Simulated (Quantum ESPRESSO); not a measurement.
# MnGaGe: which magnetic order is lowest, part 2 of 2

A self-consistent run ends on one state, which hangs on the start. Several orders of MnGaGe are started in Quantum ESPRESSO and their energies compared.

Quantum ESPRESSO 7.5; PBE; plane waves with GBRV 1.5 PBE potentials, no spin-orbit coupling.

So far, absolute magnetization (μB): step 2 (run 1, typed as ferro ++) 5.08; step 3 (run 2 (antiferro +−)) 5.87.

## (4) Start 3: antiferro q=(1/2,1/2,0) +−+−

The cell is doubled to 12 atoms to hold this order. The wavevector q is in fractions of the reciprocal vectors of the crystal's primitive cell, as the cells of these inputs are built from it; moments change sign between cells as cos(2π q·R).

pw.in

```
&CONTROL
  calculation = 'scf'
  prefix = 'pwscf'
  outdir = './tmp'
  pseudo_dir = './pseudo'
  disk_io = 'nowf'
/
&SYSTEM
  ibrav = 0
  celldm(1) = 8
  nat = 12
  ntyp = 4
  ecutwfc = 40
  ecutrho = 280
  nbnd = 116
  occupations = 'smearing'
  smearing = 'fd'
  degauss = 0.00367493
  nspin = 2
  starting_magnetization(1) = 0.2333
  starting_magnetization(2) = -0.2333
  starting_magnetization(3) = 0
  starting_magnetization(4) = 0
/
&ELECTRONS
  conv_thr = 2.4d-08
  electron_maxstep = 150
  mixing_beta = 0.3
/
ATOMIC_SPECIES
Mn1    54.9380 mn_pbe_v1.5.uspp.F.UPF
Mn2    54.9380 mn_pbe_v1.5.uspp.F.UPF
Ga     69.7230 ga_pbe_v1.4.uspp.F.UPF
Ge     72.6300 ge_pbe_v1.4.uspp.F.UPF
CELL_PARAMETERS alat
   1.8641945073875    0.0000000000000    0.0000000000000
   0.9320972536937    0.9320972536937    0.0000000000000
   0.0000000000000    0.0000000000000    1.3962435168725
ATOMIC_POSITIONS crystal
Mn1     0.0000000000    0.0000000000    0.0000000000
Mn2     0.5000000000    0.0000000000    0.0000000000
Mn1     0.0000000000    0.5000000000    0.0000000000
Mn2     0.5000000000    0.5000000000    0.0000000000
Ga      0.7500000000    0.5000000000    0.7037730000
Ga      0.2500000000    0.5000000000    0.7037730000
Ga      0.2500000000    0.0000000000    0.2962270000
Ga      0.7500000000    0.0000000000    0.2962270000
Ge      0.7500000000    0.5000000000    0.2809470000
Ge      0.2500000000    0.5000000000    0.2809470000
Ge      0.2500000000    0.0000000000    0.7190530000
Ge      0.7500000000    0.0000000000    0.7190530000
K_POINTS automatic
4 8 8 0 0 0
```

Started as:

```bash
> OMP_NUM_THREADS=1 mpirun -n 4 pw.x -nk 4 -in pw.in > pw.out
```

Log:

```text
     [... lines left out ...]
Program PWSCF v.7.5 starts
     [... lines left out ...]
     number of atoms/cell      =           12
     [... lines left out ...]
     number of electrons       =       192.00
     number of Kohn-Sham states=          116
     kinetic-energy cutoff     =      40.0000  Ry
     charge density cutoff     =     280.0000  Ry
     scf convergence threshold =      2.4E-08
     [... lines left out ...]
      8 Sym. Ops., with inversion, found ( 4 have fractional translation)
     [... lines left out ...]
     number of k points=    65  Fermi-Dirac smearing, width (Ry)=  0.0037
     [... lines left out ...]
     iteration # 17     ecut=    40.00 Ry     beta= 0.30
     [... lines left out ...]
     Magnetic moment per site  (integrated on atomic sphere of radius R)
     atom   1 (R=0.251)  charge= 13.5066  magn=  2.2254
     atom   2 (R=0.251)  charge= 13.5065  magn= -2.2254
     atom   3 (R=0.251)  charge= 13.5066  magn=  2.2254
     atom   4 (R=0.251)  charge= 13.5065  magn= -2.2254
     atom   5 (R=0.244)  charge= 17.1522  magn= -0.0000
     atom   6 (R=0.244)  charge= 17.1522  magn= -0.0000
     atom   7 (R=0.244)  charge= 17.1522  magn= -0.0000
     atom   8 (R=0.244)  charge= 17.1522  magn= -0.0000
     atom   9 (R=0.244)  charge= 11.9337  magn=  0.0000
     atom  10 (R=0.244)  charge= 11.9337  magn=  0.0000
     atom  11 (R=0.244)  charge= 11.9337  magn=  0.0000
     atom  12 (R=0.244)  charge= 11.9337  magn=  0.0000
     [... lines left out ...]
     the Fermi energy is    13.9129 ev
!    total energy              =   -3360.85416834 Ry
     estimated scf accuracy    <          8.9E-09 Ry
     smearing contrib. (-TS)   =      -0.00651335 Ry
     [... lines left out ...]
     total magnetization       =    -0.00 Bohr mag/cell
     absolute magnetization    =     9.90 Bohr mag/cell
     convergence has been achieved in  17 iterations
```

Run time: 16 min. Hardware: 4 MPI ranks of Intel Xeon Platinum 8259CL at 2.50GHz (Skylake/Cascade Lake), shared host; peak memory 2.1 GiB; 64 min of CPU time.

Spin moment in the atom's sphere by atom:

| atom | spin moment in the atom's sphere (μB) |
| --- | --- |
| Mn1 | 2.23 |
| Mn2 | -2.23 |
| Mn3 | 2.23 |
| Mn4 | -2.23 |
| Ga5 | 0.00 |
| Ga6 | 0.00 |
| Ga7 | 0.00 |
| Ga8 | 0.00 |
| Ge9 | 0.00 |
| Ge10 | 0.00 |
| Ge11 | 0.00 |
| Ge12 | 0.00 |

This step gave:

| Quantity | Value |
| --- | --- |
| smearing term TS | 0.08862 eV |
| magnetization | 0 μB |
| absolute magnetization | 9.903 μB |
| final state | antiferromagnetic |

## (5) Start 4: antiferro q=(1/2,1/2,1/2) +−+−

The cell is doubled to 12 atoms to hold this order.

pw.in, as its differences from that of step 4:

```diff
@@ -37,3 +37,3 @@
    0.9320972536937    0.9320972536937    0.0000000000000
-   0.0000000000000    0.0000000000000    1.3962435168725
+   0.9320972536937    0.0000000000000    1.3962435168725
 ATOMIC_POSITIONS crystal
@@ -43,10 +43,10 @@
 Mn2     0.5000000000    0.5000000000    0.0000000000
-Ga      0.7500000000    0.5000000000    0.7037730000
-Ga      0.2500000000    0.5000000000    0.7037730000
-Ga      0.2500000000    0.0000000000    0.2962270000
-Ga      0.7500000000    0.0000000000    0.2962270000
-Ge      0.7500000000    0.5000000000    0.2809470000
-Ge      0.2500000000    0.5000000000    0.2809470000
-Ge      0.2500000000    0.0000000000    0.7190530000
-Ge      0.7500000000    0.0000000000    0.7190530000
+Ga      0.3981135000    0.5000000000    0.7037730000
+Ga      0.8981135000    0.5000000000    0.7037730000
+Ga      0.1018865000    0.0000000000    0.2962270000
+Ga      0.6018865000    0.0000000000    0.2962270000
+Ge      0.6095265000    0.5000000000    0.2809470000
+Ge      0.1095265000    0.5000000000    0.2809470000
+Ge      0.8904735000    0.0000000000    0.7190530000
+Ge      0.3904735000    0.0000000000    0.7190530000
 K_POINTS automatic
```

Log:

```text
     [... lines left out ...]
Program PWSCF v.7.5 starts
     [... lines left out ...]
     number of atoms/cell      =           12
     [... lines left out ...]
     number of electrons       =       192.00
     number of Kohn-Sham states=          116
     kinetic-energy cutoff     =      40.0000  Ry
     charge density cutoff     =     280.0000  Ry
     scf convergence threshold =      2.4E-08
     [... lines left out ...]
      8 Sym. Ops., with inversion, found ( 4 have fractional translation)
     [... lines left out ...]
     number of k points=    55  Fermi-Dirac smearing, width (Ry)=  0.0037
     [... lines left out ...]
     iteration # 18     ecut=    40.00 Ry     beta= 0.30
     [... lines left out ...]
     Magnetic moment per site  (integrated on atomic sphere of radius R)
     atom   1 (R=0.251)  charge= 13.5074  magn=  2.2459
     atom   2 (R=0.251)  charge= 13.5074  magn= -2.2462
     atom   3 (R=0.251)  charge= 13.5074  magn=  2.2459
     atom   4 (R=0.251)  charge= 13.5074  magn= -2.2462
     atom   5 (R=0.244)  charge= 17.1515  magn= -0.0000
     atom   6 (R=0.244)  charge= 17.1515  magn=  0.0000
     atom   7 (R=0.244)  charge= 17.1515  magn=  0.0000
     atom   8 (R=0.244)  charge= 17.1515  magn= -0.0000
     atom   9 (R=0.244)  charge= 11.9333  magn= -0.0000
     atom  10 (R=0.244)  charge= 11.9333  magn=  0.0000
     atom  11 (R=0.244)  charge= 11.9333  magn=  0.0000
     atom  12 (R=0.244)  charge= 11.9333  magn= -0.0000
     [... lines left out ...]
     the Fermi energy is    13.8768 ev
!    total energy              =   -3360.85697361 Ry
     estimated scf accuracy    <          3.5E-09 Ry
     smearing contrib. (-TS)   =      -0.00649088 Ry
     [... lines left out ...]
     total magnetization       =    -0.00 Bohr mag/cell
     absolute magnetization    =     9.96 Bohr mag/cell
     convergence has been achieved in  18 iterations
```

Run time: 17 min. Hardware: 4 MPI ranks; peak memory 1.9 GiB; 67 min of CPU time.

This step gave:

- smearing term TS: 0.08831 eV
- magnetization: 0 μB
- absolute magnetization: 9.957 μB
- final state: antiferromagnetic
- largest moment: 2.246 μB

## (6) Run 5 (no spin polarisation)

pw.in

```
&CONTROL
  calculation = 'scf'
  prefix = 'pwscf'
  outdir = './tmp'
  pseudo_dir = './pseudo'
  disk_io = 'nowf'
/
&SYSTEM
  ibrav = 0
  celldm(1) = 8
  nat = 6
  ntyp = 3
  ecutwfc = 40
  ecutrho = 280
  nbnd = 60
  occupations = 'smearing'
  smearing = 'fd'
  degauss = 0.00367493
/
&ELECTRONS
  conv_thr = 1.2d-08
  electron_maxstep = 150
  mixing_beta = 0.3
/
ATOMIC_SPECIES
Mn     54.9380 mn_pbe_v1.5.uspp.F.UPF
Ga     69.7230 ga_pbe_v1.4.uspp.F.UPF
Ge     72.6300 ge_pbe_v1.4.uspp.F.UPF
CELL_PARAMETERS alat
   0.9320972536937    0.0000000000000    0.0000000000000
   0.0000000000000    0.9320972536937    0.0000000000000
   0.0000000000000    0.0000000000000    1.3962435168725
ATOMIC_POSITIONS crystal
Mn      0.0000000000    0.0000000000    0.0000000000
Mn      0.5000000000    0.5000000000    0.0000000000
Ga      0.0000000000    0.5000000000    0.7037730000
Ga      0.5000000000    0.0000000000    0.2962270000
Ge      0.0000000000    0.5000000000    0.2809470000
Ge      0.5000000000    0.0000000000    0.7190530000
K_POINTS automatic
8 8 8 0 0 0
```

Log:

```text
     [... lines left out ...]
Program PWSCF v.7.5 starts
     [... lines left out ...]
     number of atoms/cell      =            6
     [... lines left out ...]
     number of electrons       =        96.00
     number of Kohn-Sham states=           60
     kinetic-energy cutoff     =      40.0000  Ry
     charge density cutoff     =     280.0000  Ry
     scf convergence threshold =      1.2E-08
     [... lines left out ...]
     16 Sym. Ops., with inversion, found ( 8 have fractional translation)
     [... lines left out ...]
     number of k points=    75  Fermi-Dirac smearing, width (Ry)=  0.0037
     [... lines left out ...]
     iteration # 13     ecut=    40.00 Ry     beta= 0.30
     [... lines left out ...]
     the Fermi energy is    13.8490 ev
!    total energy              =   -1680.38618199 Ry
     estimated scf accuracy    <          1.4E-09 Ry
     smearing contrib. (-TS)   =      -0.00544301 Ry
     [... lines left out ...]
     convergence has been achieved in  13 iterations
```

Elapsed: 63 s, on 4 MPI ranks; peak memory 0.58 GiB.

Numbers from this step:

```yaml
smearing_term_ts: 0.07406 eV
final_state: non-magnetic (no spin polarisation)
```

## (7) A faulty input

As a test, an input with a fault in it is run.

pw.in

```
&CONTROL
  calculation = 'scf'
  prefix = 'pwscf'
  outdir = './tmp'
  pseudo_dir = './pseudo'
  disk_io = 'nowf'
/
&SYSTEM
  ibrav = 0
  nat = 6
  ntyp = 3
  ecutwfc = 40
  ecutrho = 280
  nbnd = 64
  occupations = 'smearing'
  smearing = 'fd'
  degauss = 0.00367493
  nspin = 2
  starting_magnetization(1) = 0.2333
  starting_magnetization(2) = 0
  starting_magnetization(3) = 0
/
&ELECTRONS
  conv_thr = 1.2d-08
  electron_maxstep = 50
  mixing_beta = 0.3
/
ATOMIC_SPECIES
Mn     54.9380 mn_pbe_v1.5.uspp.F.UPF
Ga     69.7230 ga_pbe_v1.4.uspp.F.UPF
Ge     72.6300 ge_pbe_v1.4.uspp.F.UPF
CELL_PARAMETERS angstrom
   3.9459570000    0.0000000000    0.0000000000
   0.0000000000    3.9459570000    0.0000000000
   0.0000000000    0.0000000000    5.9108820000
ATOMIC_POSITIONS crystal
Mn      0.0000000000    0.0000000000    0.0000000000
Mn      0.5000000000    0.5000000000    0.0000000000
Ga      0.0000000000    0.5000000000    0.7037730000
Ga      0.5000000000    0.0000000000    0.2962270000
Ge      0.0000000000    0.5000000000    0.2809470000
Ge      0.5000000000    0.0000000000    0.7190530000
K_POINTS automatic
8 8 8 0 0 0
HUBBARD {ortho-atomic}
U Mn-3d 25.0000
```

Log:

```text
[banner, memory and clock lines left out]
Program PWSCF v.7.5 starts

     Message from routine setup:
     using ibrav=0 with symmetry is DISCOURAGED, use correct ibrav instead

     bravais-lattice index     =            0
     lattice parameter (alat)  =       7.4568  a.u.
     unit-cell volume          =     621.0886 (a.u.)^3
     number of atoms/cell      =            6
     number of atomic types    =            3
     number of electrons       =        96.00
     number of Kohn-Sham states=           64
     kinetic-energy cutoff     =      40.0000  Ry
     charge density cutoff     =     280.0000  Ry
     scf convergence threshold =      1.2E-08
     mixing beta               =       0.3000
     number of iterations used =            8  plain     mixing
     Exchange-correlation=  SLA  PW   PBX  PBC
                           (   1   4   3   4   0   0   0)
     Hubbard projectors: ortho-atomic
     Hubbard parameters of DFT+U (Dudarev formulation) in eV:
     U(Mn-3d) = 25.0000

     Internal variables: lda_plus_u =T, lda_plus_u_kind = 0

     Internal variables: orbital_resolved =F, hub_pot_fix =F, apply_U = F

     [... lines left out ...]
     PseudoPot. # 1 for Mn read from file:
     mn_pbe_v1.5.uspp.F.UPF
     Pseudo is Ultrasoft + core correction, Zval = 15.0

     PseudoPot. # 2 for Ga read from file:
     ga_pbe_v1.4.uspp.F.UPF
     Pseudo is Ultrasoft + core correction, Zval = 19.0

     PseudoPot. # 3 for Ge read from file:
     ge_pbe_v1.4.uspp.F.UPF
     Pseudo is Ultrasoft + core correction, Zval = 14.0

     atomic species   valence    mass     pseudopotential
     Mn               15.00    54.93800     Mn( 1.00)
     Ga               19.00    69.72300     Ga( 1.00)
     Ge               14.00    72.63000     Ge( 1.00)

     Starting magnetic structure
     atomic species   magnetization
     Mn              0.233
     Ga              0.000
     Ge              0.000

     16 Sym. Ops., with inversion, found ( 8 have fractional translation)

   Cartesian axes

     site n.     atom                  positions (alat units)
         1        Mn     tau(   1) = (   0.0000000   0.0000000   0.0000000  )
         2        Mn     tau(   2) = (   0.5000000   0.5000000   0.0000000  )
         3        Ga     tau(   3) = (   0.0000000   0.5000000   1.0542231  )
         4        Ga     tau(   4) = (   0.5000000   0.0000000   0.4437359  )
         5        Ge     tau(   5) = (   0.0000000   0.5000000   0.4208471  )
         6        Ge     tau(   6) = (   0.5000000   0.0000000   1.0771119  )

     number of k points=    75  Fermi-Dirac smearing, width (Ry)=  0.0037

     Dense  grid:    49175 G-vectors     FFT dimensions: (  40,  40,  60)

     Smooth grid:    21201 G-vectors     FFT dimensions: (  32,  32,  45)

     Check: negative core charge=   -0.000027
     Generating pointlists ...
     new r_m :   0.2696 (alat units)  2.0102 (a.u.) for type    1
     new r_m :   0.2613 (alat units)  1.9482 (a.u.) for type    2
     new r_m :   0.2613 (alat units)  1.9482 (a.u.) for type    3

     Initial potential from superposition of free atoms

     starting charge      92.9981, renormalised to      96.0000

     STARTING HUBBARD OCCUPATIONS:

     =================== HUBBARD OCCUPATIONS ===================
     ------------------------ ATOM    1 ------------------------
     Tr[ns(  1)] (up, down, total) =   5.00000  0.00000  5.00000
     Atomic magnetic moment for atom   1 =   5.00000
     [... lines left out ...]
     ------------------------ ATOM    2 ------------------------
     Tr[ns(  2)] (up, down, total) =   5.00000  0.00000  5.00000
     Atomic magnetic moment for atom   2 =   5.00000
     [... lines left out ...]
     Number of occupied Hubbard levels =   10.0000

     Atomic wfc used for Hubbard projectors are orthogonalized

     Starting wfcs are   68 randomized atomic wfcs

     Self-consistent Calculation

     iteration #  1     ecut=    40.00 Ry     beta= 0.30
     Davidson diagonalization with overlap
     ethr =  1.00E-02,  avg # of iterations =  5.5

     =================== HUBBARD OCCUPATIONS ===================
     ------------------------ ATOM    1 ------------------------
     Tr[ns(  1)] (up, down, total) =   4.91650  0.08601  5.00251
     Atomic magnetic moment for atom   1 =   4.83049
     [... lines left out ...]
     ------------------------ ATOM    2 ------------------------
     Tr[ns(  2)] (up, down, total) =   4.91650  0.08601  5.00251
     Atomic magnetic moment for atom   2 =   4.83049
     [... lines left out ...]
     Number of occupied Hubbard levels =   10.0050

     total energy              =   -1678.57498174 Ry
     estimated scf accuracy    <       5.89112369 Ry

     total magnetization       =     9.37 Bohr mag/cell
     absolute magnetization    =     9.96 Bohr mag/cell

     [... further iterations left out ...]

     iteration # 12     ecut=    40.00 Ry     beta= 0.30
     Davidson diagonalization with overlap
     ethr =  2.31E-11,  avg # of iterations =  3.2

     negative rho (up, down):  0.000E+00 1.926E-03

     Magnetic moment per site  (integrated on atomic sphere of radius R)
     atom   1 (R=0.270)  charge= 13.3160  magn=  4.6663
     atom   2 (R=0.270)  charge= 13.3160  magn=  4.6663
     atom   3 (R=0.261)  charge= 17.2350  magn= -0.0457
     atom   4 (R=0.261)  charge= 17.2350  magn= -0.0457
     atom   5 (R=0.261)  charge= 12.0526  magn= -0.0892
     atom   6 (R=0.261)  charge= 12.0526  magn= -0.0892

     End of self-consistent calculation

     =================== HUBBARD OCCUPATIONS ===================
     ------------------------ ATOM    1 ------------------------
     Tr[ns(  1)] (up, down, total) =   4.97108  0.08370  5.05478
     Atomic magnetic moment for atom   1 =   4.88738
     [... lines left out ...]
     ------------------------ ATOM    2 ------------------------
     Tr[ns(  2)] (up, down, total) =   4.97108  0.08370  5.05478
     Atomic magnetic moment for atom   2 =   4.88738
     [... lines left out ...]
     Number of occupied Hubbard levels =   10.1096

     Number of k-points >= 100: set verbosity='high' to print the bands.

     the Fermi energy is    15.2136 ev

!    total energy              =   -1679.56964797 Ry
     estimated scf accuracy    <          1.1E-09 Ry
     smearing contrib. (-TS)   =      -0.00110440 Ry
     internal energy E=F+TS    =   -1679.56854357 Ry

     The total energy is F=E-TS. E is the sum of the following terms:
     one-electron contribution =   -1092.45887171 Ry
     hartree contribution      =     610.96064439 Ry
     xc contribution           =    -267.96516191 Ry
     ewald contribution        =    -930.30881041 Ry
     Hubbard energy            =       0.20365606 Ry

     total magnetization       =     9.42 Bohr mag/cell
     absolute magnetization    =    10.38 Bohr mag/cell

     convergence has been achieved in  12 iterations
```

Run time: 2.2 min. Hardware: 4 MPI ranks; peak memory 0.94 GiB.

The run converged, but its input is faulty, so its numbers are not to be trusted.

The fault in the input: an enormous U.

## (8) Energies of the orders

An order is kept where moments of 0.15 μB or more survive with the typed signs; meshes match where a doubled cell samples the same k points as the first cell.

Orders:

| start | final state | typed order kept | energy over the lowest (meV a seeded atom) | largest site moment (μB) | net moment (μB a cell of the first run) | mesh matched | CPU time (s) |
| --- | --- | --- | --- | --- | --- | --- | --- |
| ferro ++ | ferromagnetic | yes | 0 | 2.272 | 4.396 | yes | 557 |
| antiferro +- | antiferromagnetic | yes | 81.98 | 2.607 | 0 | yes | 559.5 |
| antiferro q=(1/2,1/2,0) +-+- | antiferromagnetic | yes | 129.4 | 2.225 | 0 | yes | 3830 |
| antiferro q=(1/2,1/2,1/2) +-+- | antiferromagnetic | yes | 119.8 | 2.246 | 0 | yes | 3998 |
| no spin polarisation | non-magnetic | - | 407.6 | 0 | 0 | yes | 250.5 |

## (9) Outcome

```yaml
lowest_state_found: ferromagnetic (from ferro ++)
largest_site_moment: 2.27 μB
next_state_with_moments: antiferromagnetic, 82.0 meV a seeded atom higher
state_without_moments: 408 meV a seeded atom higher
```

What this shows: Only these 5 starts were compared; other wavevectors, canted and longer-period orders were not.

[Logs and program files are shortened in this print: banners, set-up blocks, solver, clock and traceback lines can be left out without a mark of their own.]

[Logs are printed without paths, hosts, clocks, repeated set-up lines and the standing remarks that a program may print on its own settings, such as how far it seeks lower states.]

[Hosts, paths, dates, database ids (printed as entryN), source tags and the programs' standing remarks are cut or masked in the printed files.]

[Where a cell is said to come from a database of computed structures, the database is the Materials Project.]
